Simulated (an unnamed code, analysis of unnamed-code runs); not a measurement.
## H_O (0) in a 72-atom cell of SiO2 (P3_221)

Wanted: the geometry of H_O at charge 0 in SiO2 (P3_221), and the states that it brings. We take a cell of 72 host atoms with 1 O taken out and 1 H put in.

Main program and level: unnamed code; plane-wave PAW DFT, PBE; relaxation and single points of a defect supercell.

**1. Set-up**

The cell holds 72 atoms: 24 Si, 47 O and 1 H. Its edges and angles: a = 10.042 Å, b = 10.042 Å, c = 11.019 Å, α = 90.0°, β = 90.0°, γ = 120.0°. It derives from SiO2 (space group P3_221). Nearest the centre at fractional (0.293, 0.421, 0.436): H5 at 0.00 Å, Si11 at 1.63 Å, Si21 at 1.63 Å, O17 at 2.63 Å, O27 at 2.65 Å, O25 at 2.65 Å, O7 at 2.65 Å, O4 at 2.68 Å.

The host's dielectric constants go in as inputs: (2.49, 2.49, 2.52) for the electrons alone, (4.63, 4.63, 4.85) with the ions, from a response run on this crystal (DFPT, PBEsol) at that run's own cell.

The cell's shortest repeat is 10.0 Å.

The total moment is held at 1 μB.

**2. Geometry, PBE**

Each atom starts 0.05 Å or so off its site in a random direction. Forces are taken at the zone centre alone. The electron count is odd, so at least one spin is unpaired; this run locks the moment at 1 μB.

File q0_M1.relax_smeared/input.yaml:

```yaml
crystal:
  lattice:
    - [10.04163817, 0.0, 0.0]
    - [-5.02081909, 8.69631375, 0.0]
    - [0.0, 0.0, 11.01854852]
  atoms:
    - { symbol: Si, position: [0.0, 0.23823734, 0.16666667] }
    - { symbol: Si, position: [0.26176266, 0.26176266, 0.0] }
    - { symbol: Si, position: [0.23823734, 0.0, 0.33333333] }
    - { symbol: O, position: [0.07929005, 0.3720686, 0.26942524] }
    - { symbol: H, position: [0.29277855, 0.42070995, 0.43609191] }
    - { symbol: O, position: [0.1279314, 0.20722145, 0.10275858] }
    - { symbol: O, position: [0.20722145, 0.1279314, 0.39724142] }
    - { symbol: O, position: [0.42070995, 0.29277855, 0.06390809] }
    - { symbol: O, position: [0.3720686, 0.07929005, 0.23057476] }
    - { symbol: Si, position: [0.0, 0.23823734, 0.66666667] }
    - { symbol: Si, position: [0.26176266, 0.26176266, 0.5] }
    - { symbol: Si, position: [0.23823734, 0.0, 0.83333333] }
    - { symbol: O, position: [0.07929005, 0.3720686, 0.76942524] }
    - { symbol: O, position: [0.29277855, 0.42070995, 0.93609191] }
    - { symbol: O, position: [0.1279314, 0.20722145, 0.60275858] }
    - { symbol: O, position: [0.20722145, 0.1279314, 0.89724142] }
    - { symbol: O, position: [0.42070995, 0.29277855, 0.56390809] }
    - { symbol: O, position: [0.3720686, 0.07929005, 0.73057476] }
    - { symbol: Si, position: [0.0, 0.73823734, 0.16666667] }
    - { symbol: Si, position: [0.26176266, 0.76176266, 0.0] }
    - { symbol: Si, position: [0.23823734, 0.5, 0.33333333] }
    - { symbol: O, position: [0.07929005, 0.8720686, 0.26942524] }
    - { symbol: O, position: [0.29277855, 0.92070995, 0.43609191] }
    - { symbol: O, position: [0.1279314, 0.70722145, 0.10275858] }
    - { symbol: O, position: [0.20722145, 0.6279314, 0.39724142] }
    - { symbol: O, position: [0.42070995, 0.79277855, 0.06390809] }
    - { symbol: O, position: [0.3720686, 0.57929005, 0.23057476] }
    - { symbol: Si, position: [0.0, 0.73823734, 0.66666667] }
    - { symbol: Si, position: [0.26176266, 0.76176266, 0.5] }
    - { symbol: Si, position: [0.23823734, 0.5, 0.83333333] }
    - { symbol: O, position: [0.07929005, 0.8720686, 0.76942524] }
    - { symbol: O, position: [0.29277855, 0.92070995, 0.93609191] }
    - { symbol: O, position: [0.1279314, 0.70722145, 0.60275858] }
    - { symbol: O, position: [0.20722145, 0.6279314, 0.89724142] }
    - { symbol: O, position: [0.42070995, 0.79277855, 0.56390809] }
    - { symbol: O, position: [0.3720686, 0.57929005, 0.73057476] }
    - { symbol: Si, position: [0.5, 0.23823734, 0.16666667] }
    - { symbol: Si, position: [0.76176266, 0.26176266, 0.0] }
    - { symbol: Si, position: [0.73823734, 0.0, 0.33333333] }
    - { symbol: O, position: [0.57929005, 0.3720686, 0.26942524] }
    - { symbol: O, position: [0.79277855, 0.42070995, 0.43609191] }
    - { symbol: O, position: [0.6279314, 0.20722145, 0.10275858] }
    - { symbol: O, position: [0.70722145, 0.1279314, 0.39724142] }
    - { symbol: O, position: [0.92070995, 0.29277855, 0.06390809] }
    - { symbol: O, position: [0.8720686, 0.07929005, 0.23057476] }
    - { symbol: Si, position: [0.5, 0.23823734, 0.66666667] }
    - { symbol: Si, position: [0.76176266, 0.26176266, 0.5] }
    - { symbol: Si, position: [0.73823734, 0.0, 0.83333333] }
    - { symbol: O, position: [0.57929005, 0.3720686, 0.76942524] }
    - { symbol: O, position: [0.79277855, 0.42070995, 0.93609191] }
    - { symbol: O, position: [0.6279314, 0.20722145, 0.60275858] }
    - { symbol: O, position: [0.70722145, 0.1279314, 0.89724142] }
    - { symbol: O, position: [0.92070995, 0.29277855, 0.56390809] }
    - { symbol: O, position: [0.8720686, 0.07929005, 0.73057476] }
    - { symbol: Si, position: [0.5, 0.73823734, 0.16666667] }
    - { symbol: Si, position: [0.76176266, 0.76176266, 0.0] }
    - { symbol: Si, position: [0.73823734, 0.5, 0.33333333] }
    - { symbol: O, position: [0.57929005, 0.8720686, 0.26942524] }
    - { symbol: O, position: [0.79277855, 0.92070995, 0.43609191] }
    - { symbol: O, position: [0.6279314, 0.70722145, 0.10275858] }
    - { symbol: O, position: [0.70722145, 0.6279314, 0.39724142] }
    - { symbol: O, position: [0.92070995, 0.79277855, 0.06390809] }
    - { symbol: O, position: [0.8720686, 0.57929005, 0.23057476] }
    - { symbol: Si, position: [0.5, 0.73823734, 0.66666667] }
    - { symbol: Si, position: [0.76176266, 0.76176266, 0.5] }
    - { symbol: Si, position: [0.73823734, 0.5, 0.83333333] }
    - { symbol: O, position: [0.57929005, 0.8720686, 0.76942524] }
    - { symbol: O, position: [0.79277855, 0.92070995, 0.93609191] }
    - { symbol: O, position: [0.6279314, 0.70722145, 0.60275858] }
    - { symbol: O, position: [0.70722145, 0.6279314, 0.89724142] }
    - { symbol: O, position: [0.92070995, 0.79277855, 0.56390809] }
    - { symbol: O, position: [0.8720686, 0.57929005, 0.73057476] }
  host:
    repeats: [2, 2, 2]
    atoms:
      - { symbol: Si, position: [0.0, 0.47647467, 0.33333333] }
      - { symbol: Si, position: [0.52352533, 0.52352533, 0.0] }
      # ... 7 more atoms of the perfect host
basis:
  ecutwfc: 420
  xc_grid: 2
hamiltonian:
  xc: pbe
  pseudopotentials: { kind: paw, paw: { folder: soft_1 } }
kpoints:
  mp_grid: { grid: [1, 1, 1] }
magnetization:
  spin_polarized: true
  initial_magnetization: 1
  spin_locking: { lock_magnetization: hard }
scf:
  occupations: { method: fermi_dirac, width: 0.01 }
  max_iter: 100
output:
  forces: true
  charged_corrections:
    epsilon: [2.49, 2.49, 2.52]
    static_epsilon: [4.63, 4.63, 4.85]
    defect_position: [0.292779, 0.42071, 0.436092]
relax:
  f_tol: 0.01
  max_steps: 80
  random_displacement: { amplitude: 0.05, seed: 2069 }
checkpoint:
  write: "../q0_M1.relax_smeared.run"
  compress: false
  write_wavefunctions: true
  write_every: 100000
```

The run is started by

```console
$ dft run input.yaml --threads 4 --pin off --max-ram 7536MiB --backend cpu --events-out ev --progress --plain --runs-dir out
```

Numbers of over 12 decimals in the logs are rounded to 6 here.

The program printed:

```text
[... repeated set-up lines and file paths are left out, and long positions are rounded to six places ...]
Engine: dft, aarch64-unknown-linux-gnu
Pseudopotentials: kind: paw
Pseudopotential: Si, paw, valence charge 4, recommended cutoff 420 eV (normal), soft_1/Si.paw
Pseudopotential: O, paw, valence charge 6, recommended cutoff 420 eV (normal), soft_1/O.paw
Pseudopotential: H, paw, valence charge 1, recommended cutoff 420 eV (normal), soft_1/H.paw
Functional definition: PBE
  parameter kappa = 0.804
  parameter beta = 0.066725
  exchange = pbe_x(kappa = kappa, mu = beta*pi^2/3)
  correlation = pbe_c(beta = beta)
Crystal: 72 atoms, lattice volume = 962.197 Å³
Basis set: ecut = 420 eV, 18793 PW (Γ), exchange–correlation on 144×144×150 points (8 copies of the dense FFT grid, shifted against one another)
Bands: 262, of which v1, the nominal top of the filled ones, is band 190 counted from 1 (189 counted from 0)
Symmetry: 1 space group operations
k-points: 1
Non-local potential: Si, projectors of the file, l = 0: 2, l = 1: 2, l = 2: 1
Non-local potential: O, projectors of the file, l = 0: 2, l = 1: 2, l = 2: 1
Non-local potential: H, projectors of the file, l = 0: 2, l = 1: 1
PAW form: soft (Blöchl's): semilocal exchange-correlation on the pseudo side does not see the compensation charge
PAW one-centre angular grid: Si, 110 points (default); XC on 64 Gauss nodes
PAW one-centre angular grid: O, 110 points (default); XC on 64 Gauss nodes
PAW one-centre angular grid: H, 110 points (default); XC on 64 Gauss nodes
Initial density: superposition of atomic densities (chi_scale 0.1, normalization cell, long waves kept (reshape's long-wave potential 0.26 eV rms))
Starting moments: Σ|m| = 1 μB on 72 of 72 sites
Initial wavefunctions: pseudopotential atomic-orbital guess
Functional: x = pbe(κ = 0.804, μ = 0.219515), c = pbe(β = 0.066725)
SCF iter   1: F=—  HF=-42058.145053 eV  |F-HF|=—  |Δ(HF+E_count)|=         —  Δρ=6.41e-2 (↑6.34e-2 ↓6.41e-2)  dr2=1.42e2  dr2_m=1.63e-1  M=1.000 μB ∫|m|=1.041 μB  β_m=0.30  ethr=3.10e-3  ⟨swp⟩=6.0  Hψ=2348  notcnv=0  defer=64
preconditioner: auto → Resta (q_TF=auto, 2.336 Å⁻¹)  ε∞=3.1  [insulator: Δε(μ)=2.114 eV  Ē_g=13.962 eV  σ=0.010 eV  W_gap=1.00  n_scr=212 (ndim 8)  ℏωp=20.2 eV  f_vac=0.012  D(μ)=0.00/eV (n_scr^D=0)  ε∞_Penn≈3.1]
spin=Collinear: Resta preconditioning applied to the charge; magnetization (m = ρ↑ − ρ↓) channel mixes plain (no charge-response kernel on spin).
SCF iter   2: F=—  HF=-42025.917173 eV  |F-HF|=—  |Δ(HF+E_count)|=    3.22e1  Δρ=2.94e-2 (↑2.91e-2 ↓2.94e-2)  dr2=3.19e1  dr2_m=8.46e-2  M=1.000 μB ∫|m|=1.036 μB  β_m=0.42  ethr=3.10e-3  ⟨swp⟩=3.0  Hψ=1006  notcnv=0  defer=133
SCF iter   3: F=—  HF=-42019.075023 eV  |F-HF|=—  |Δ(HF+E_count)|=    6.84e0  Δρ=1.26e-2 (↑1.26e-2 ↓1.25e-2)  dr2=3.18e0  dr2_m=1.60e-2  M=1.000 μB ∫|m|=1.076 μB  β_m=0.69  ethr=3.10e-3  ⟨swp⟩=3.0  Hψ=870  notcnv=0  defer=133
SCF iter   4: F=—  HF=-42019.126527 eV  |F-HF|=—  |Δ(HF+E_count)|=   5.15e-2  Δρ=1.52e-3 (↑1.52e-3 ↓1.51e-3)  dr2=9.23e-2  dr2_m=2.38e-4  M=1.000 μB ∫|m|=1.073 μB  β_m=0.73  ethr=8.38e-4  ⟨swp⟩=3.0  Hψ=722  notcnv=0  defer=133
SCF iter   5: F=—  HF=-42019.170756 eV  |F-HF|=—  |Δ(HF+E_count)|=   4.42e-2  Δρ=8.11e-4 (↑8.02e-4 ↓8.11e-4)  dr2=2.09e-2  dr2_m=6.09e-5  M=1.000 μB ∫|m|=1.066 μB  β_m=0.73  ethr=2.43e-5  ⟨swp⟩=3.0  Hψ=898  notcnv=0  defer=133
SCF iter   6: F=—  HF=-42019.181952 eV  |F-HF|=—  |Δ(HF+E_count)|=   1.12e-2  Δρ=3.09e-4 (↑3.09e-4 ↓3.07e-4)  dr2=2.64e-3  dr2_m=6.38e-6  M=1.000 μB ∫|m|=1.064 μB  β_m=0.78  ethr=5.52e-6  ⟨swp⟩=3.0  Hψ=753  notcnv=0  defer=133
SCF iter   7: F=—  HF=-42019.184619 eV  |F-HF|=—  |Δ(HF+E_count)|=   2.67e-3  Δρ=7.14e-5 (↑7.02e-5 ↓7.14e-5)  dr2=1.74e-4  dr2_m=1.89e-7  M=1.000 μB ∫|m|=1.063 μB  β_m=0.84  ethr=6.95e-7  ⟨swp⟩=2.0  Hψ=708  notcnv=0  defer=133
SCF iter   8: F=—  HF=-42019.184210 eV  |F-HF|=—  |Δ(HF+E_count)|=   4.09e-4  Δρ=4.28e-5 (↑4.28e-5 ↓4.25e-5)  dr2=5.00e-5  dr2_m=5.35e-8  M=1.000 μB ∫|m|=1.063 μB  β_m=0.74  ethr=4.58e-8  ⟨swp⟩=2.0  Hψ=851  notcnv=0  defer=133
SCF iter   9: F=-42019.184229 eV  HF=-42019.184227 eV  |F-HF|=2.28e-6  |Δ(HF+E_count)|=   1.65e-5  Δρ=6.41e-6 (↑6.41e-6 ↓6.22e-6)  dr2=1.23e-6  dr2_m=6.68e-9  M=1.000 μB ∫|m|=1.063 μB  ethr=6.60e-10  ⟨swp⟩=3.0  Hψ=2050  notcnv=0
SCF 1 converged in 9 iterations: F = -42019.184229 eV  dr2 = 1.23e-6
  greatest PAW one-centre occupation: 0.868 electrons in one spin orbital (limit 2), on the O atom at site 26 (counted from 0), in its partial waves of l = 0
relax step   1: F+E_penalty+E_count = -42019.18422900 eV  Δ(F+E_penalty+E_count) = +0.000e0 eV  max|allowed force component| = 3.710e0 eV/Å  Δτ_max = 0.0000 Å  (9 SCF iters, dr2 threshold 2.50e-6 eV, accepted)
[... the SCF cycles and remarks between the steps are left out from here to the last step ...]
relax step   2: F+E_penalty+E_count = -42021.09130473 eV  Δ(F+E_penalty+E_count) = -1.907e0 eV  max|allowed force component| = 2.222e0 eV/Å  Δτ_max = 0.0965 Å  (6 SCF iters, dr2 threshold 1.00e-4 eV, accepted)
relax step   3: F+E_penalty+E_count = -42022.19898999 eV  Δ(F+E_penalty+E_count) = -1.108e0 eV  max|allowed force component| = 7.903e-1 eV/Å  Δτ_max = 0.2000 Å  (7 SCF iters, dr2 threshold 1.00e-4 eV, accepted)
relax step   4: F+E_penalty+E_count = -42022.32240383 eV  Δ(F+E_penalty+E_count) = -1.234e-1 eV  max|allowed force component| = 8.444e-1 eV/Å  Δτ_max = 0.2000 Å  (7 SCF iters, dr2 threshold 7.90e-5 eV, accepted)
relax step   5: F+E_penalty+E_count = -42022.40967859 eV  Δ(F+E_penalty+E_count) = -8.727e-2 eV  max|allowed force component| = 3.448e-1 eV/Å  Δτ_max = 0.1941 Å  (5 SCF iters, dr2 threshold 9.02e-5 eV, accepted)
relax step   6: F+E_penalty+E_count = -42022.42430115 eV  Δ(F+E_penalty+E_count) = -1.462e-2 eV  max|allowed force component| = 2.065e-1 eV/Å  Δτ_max = 0.0646 Å  (7 SCF iters, dr2 threshold 1.98e-5 eV, accepted)
relax step   7: F+E_penalty+E_count = -42022.43294892 eV  Δ(F+E_penalty+E_count) = -8.648e-3 eV  max|allowed force component| = 3.562e-2 eV/Å  Δτ_max = 0.0467 Å  (7 SCF iters, dr2 threshold 7.11e-6 eV, accepted)
relax step   8: F+E_penalty+E_count = -42022.43328352 eV  Δ(F+E_penalty+E_count) = -3.346e-4 eV  max|allowed force component| = 5.392e-2 eV/Å  Δτ_max = 0.0488 Å  (8 SCF iters, accepted)
relax step   9: F+E_penalty+E_count = -42022.43411951 eV  Δ(F+E_penalty+E_count) = -8.360e-4 eV  max|allowed force component| = 4.326e-2 eV/Å  Δτ_max = 0.0171 Å  (7 SCF iters, dr2 threshold 1.82e-7 eV, accepted)
relax step  10: F+E_penalty+E_count = -42022.43431260 eV  Δ(F+E_penalty+E_count) = -1.931e-4 eV  max|allowed force component| = 7.911e-3 eV/Å  Δτ_max = 0.0053 Å  (5 SCF iters, dr2 threshold 1.20e-6 eV, accepted)
iter 1 solved again at ethr=7.40e-11 eV; its pass at ethr=3.10e-3 eV (dr2=2.80e-7 eV) is discarded
SCF iter   1: F=—  HF=-42022.434313 eV  |F-HF|=—  |Δ(HF+E_count)|=         —  Δρ=3.07e-6 (↑2.93e-6 ↓3.07e-6)  dr2=2.80e-7  dr2_m=1.95e-9  M=1.000 μB ∫|m|=1.056 μB  β_m=0.30  ethr=7.40e-11  ⟨swp⟩=1.0  Hψ=1460  notcnv=0  defer=132
SCF iter   2: F=—  HF=-42022.434313 eV  |F-HF|=—  |Δ(HF+E_count)|=   3.83e-9  Δρ=1.89e-6 (↑1.77e-6 ↓1.89e-6)  dr2=1.12e-7  dr2_m=1.13e-9  M=1.000 μB ∫|m|=1.056 μB  β_m=0.51  ethr=7.40e-11  ⟨swp⟩=2.0  Hψ=677  notcnv=0  defer=132
SCF iter   3: F=-42022.434313 eV  HF=-42022.434313 eV  |F-HF|=1.19e-8  |Δ(HF+E_count)|=   3.42e-8  Δρ=6.87e-7 (↑6.47e-7 ↓6.87e-7)  dr2=1.88e-8  dr2_m=1.85e-10  M=1.000 μB ∫|m|=1.056 μB  ethr=2.64e-11  ⟨swp⟩=3.5  Hψ=1293  notcnv=0
SCF 11 converged in 3 iterations: F = -42022.434313 eV  dr2 = 1.88e-8
relax step  11: F+E_penalty+E_count = -42022.43431268 eV  Δ(F+E_penalty+E_count) = -8.009e-8 eV  max|allowed force component| = 7.904e-3 eV/Å  Δτ_max = 0.0000 Å  (3 SCF iters, accepted)
NSCF: frozen V_eff on 1 k-points
the band table was solved once a step of the walk had ended and its energy, with any forces and stress, was formed, with the checks that follow a solve (2536 applications of the Hamiltonian). They found nothing against the state; [...]
SCF converged after 3 iterations
Magnetization: 1.0000 μB (190.0000 up, 189.0000 down)
Absolute magnetization: 1.0581 μB (∫|ρ↑−ρ↓|, with the PAW one-centre terms)
Spin contamination: 0.0024 ħ² per cell (⟨S²⟩ above its minimum at these occupations)
Per-site moments (μB) at R_I (Å): [(0.00148384, 0.671387), (-5.370301895772327e-6, 0.671072), (0.000511358, 0.670716), [... 69 left out ...]
Free energy (F): -42022.434313 eV
Harris-Foulkes:  -42022.434313 eV  (|F-HF|=1.19e-8)
Internal energy: -42022.434313 eV  (E = F + TS)
E sigma→0 (E₀):  -42022.434313 eV
Fermi energy:    6.076423 (↑ 6.547745, ↓ 4.319855) eV
--- Per-component energies (eV) ---
  E_band       = -1820.446759
  E_kinetic    = 9145.365365
  E_local      = -24126.576501  (includes V_loc(G=0)·N_el)
  E_nonlocal   = 2982.043801
  E_hartree    = 8902.327482
  E_xc         = -4752.312750
  E_vxc        = -5483.308774  (∫ρ·V_xc dr)
  E_paw        = -19978.777115  (= ΣΔE_a)
  E_vpaw       = -2142.663255  (= ΣTr[D̂ρ^β])
  E_aug_tail   = 0.038233  (compensation charges beyond the density's cutoff)
  E_ewald      = -14194.542828
  E_smearing   = -0.000000  (= −TS)
  E_closure    = -0.000000  (closes the sum)
  Σ components = -42022.434313   (vs F -42022.434313, Δ=0.00e0)
--- Forces (eV/Å), atoms counted from 1 ---
  atom   1  Si    -0.00453507    -0.00200910    -0.00451622
  atom   2  Si    -0.00024949    -0.00134307    -0.00322477
  [... 1 atom left out ...]
  atom   4  O      0.00370085     0.00421590     0.00265528
  atom   5  H      0.00186697    -0.00477879     0.00163131
  [... 1 atom left out ...]
  atom   7  O     -0.00622124    -0.00092750     0.00016776
  [... 3 atoms left out ...]
  atom  11  Si     0.00375539     0.00141176    -0.00103755
  [... 3 atoms left out ...]
  atom  15  O     -0.00740695     0.00790334     0.00002157
  [... 1 atom left out ...]
  atom  17  O      0.00391182    -0.00092967     0.00461376
  [... 3 atoms left out ...]
  atom  21  Si    -0.00598113    -0.00364677     0.00358903
  [... 3 atoms left out ...]
  atom  25  O      0.00115018    -0.00078605    -0.00547814
  [... 1 atom left out ...]
  atom  27  O      0.00430113    -0.00453634     0.00483952
  [... 8 atoms left out ...]
  atom  36  O     -0.00176268     0.00323627    -0.00074879
  [... 36 atoms left out ...]
  max |Σ_I F_I| component: 3.90e-5 eV/Å
--- Band table (eV) ---
  k-point 0 ↑: bands = ["-17.2978", "-16.8835", "-16.8807", "-16.8681", [... 254 left out ...] "13.4485", "13.4700", "13.4959", "13.5337"]
  k-point 0 ↓: bands = ["-17.2938", "-16.8816", "-16.8790", "-16.8639", [... 254 left out ...] "13.4686", "13.4827", "13.5232", "13.5476"]
--- Relaxed structure (11 steps of the walk, 11 accepted, 0 SCFs on fresh bases) ---
  F+E_penalty+E_count = -42022.43431268 eV   max|allowed force component| = 7.904e-3 eV/Å
  atoms:
    - { symbol: Si, position: [0.001596, 0.240301, 0.165929] }
    - { symbol: Si, position: [0.265479, 0.267163, -0.000182] }
    [... 1 atom left out ...]
    - { symbol: O, position: [0.075018, 0.378610, 0.265743] }
    - { symbol: H, position: [0.291836, 0.402693, 0.456942] }
    [... 1 atom left out ...]
    - { symbol: O, position: [0.202657, 0.129571, 0.396909] }
    [... 3 atoms left out ...]
    - { symbol: Si, position: [0.263283, 0.251743, 0.510045] }
    [... 3 atoms left out ...]
    - { symbol: O, position: [0.129857, 0.195906, 0.614549] }
    [... 1 atom left out ...]
    - { symbol: O, position: [0.423496, 0.272648, 0.563940] }
    [... 3 atoms left out ...]
    - { symbol: Si, position: [0.235617, 0.516117, 0.325305] }
    [... 3 atoms left out ...]
    - { symbol: O, position: [0.199024, 0.645307, 0.384880] }
    [... 1 atom left out ...]
    - { symbol: O, position: [0.363530, 0.587648, 0.215603] }
    [... 8 atoms left out ...]
    - { symbol: O, position: [0.366168, 0.577262, 0.726507] }
    [... 36 atoms left out ...]
```

Run time: 1.9 min. Hardware: 4 threads of Arm Neoverse V1, shared host; peak memory 1.7 GiB; 7.2 min of CPU time.

The steps of the relaxation:

```
step  energy less that of the first step (eV)  largest force component (eV/Å)
   1                                   0.0000                          3.7104
   2                                  -1.9071                          2.2218
   3                                  -3.0148                          0.7903
   4                                  -3.1382                          0.8444
   5                                  -3.2254                          0.3448
   6                                  -3.2401                          0.2065
   7                                  -3.2487                          0.0356
   8                                  -3.2491                          0.0539
   9                                  -3.2499                          0.0433
  10                                  -3.2501                          0.0079
  11                                  -3.2501                          0.0079
```

The atoms that moved most (Å, from the sites as typed, ahead of the random displacement, the mean shift of all atoms taken out):

```
atom      dx      dy      dz  length
  H5   0.076  -0.158   0.232   0.291
 O25  -0.174   0.150  -0.133   0.266
 O27  -0.132   0.072  -0.162   0.221
 O17   0.124  -0.176   0.003   0.216
Si21  -0.112   0.139  -0.086   0.198
 O15   0.072  -0.099   0.133   0.181
 O51   0.142  -0.019   0.078   0.164
 O18   0.123  -0.027   0.099   0.160
```

The largest force component ends at 0.0079 eV/Å, within the tolerance of 0.01 eV/Å. The energy fell by 3.25 eV, counted from the randomly displaced start.

Neighbours of H5 at the end:

```
atom  distance (Å)
Si11         1.512
Si21         2.089
  O7         2.511
 O17         2.563
 O15         2.568
  O4         2.951
 O27         3.115
 O25         3.115
```

[end of part 1 of 2]

[Logs are printed without paths, hosts, clocks, repeated set-up lines and the standing remarks that a program may print on its own settings, such as how far it seeks lower states.]

[Hosts, paths, dates, database ids (printed as entryN), source tags and the programs' standing remarks are cut or masked in the printed files.]

[A defect's name tells the site on which it was built; relaxed atoms can leave that site.]

[For some hosts the program warned that the k-mesh of the response run may be too coarse for force constants and the static dielectric constant; such warnings are not shown here.]
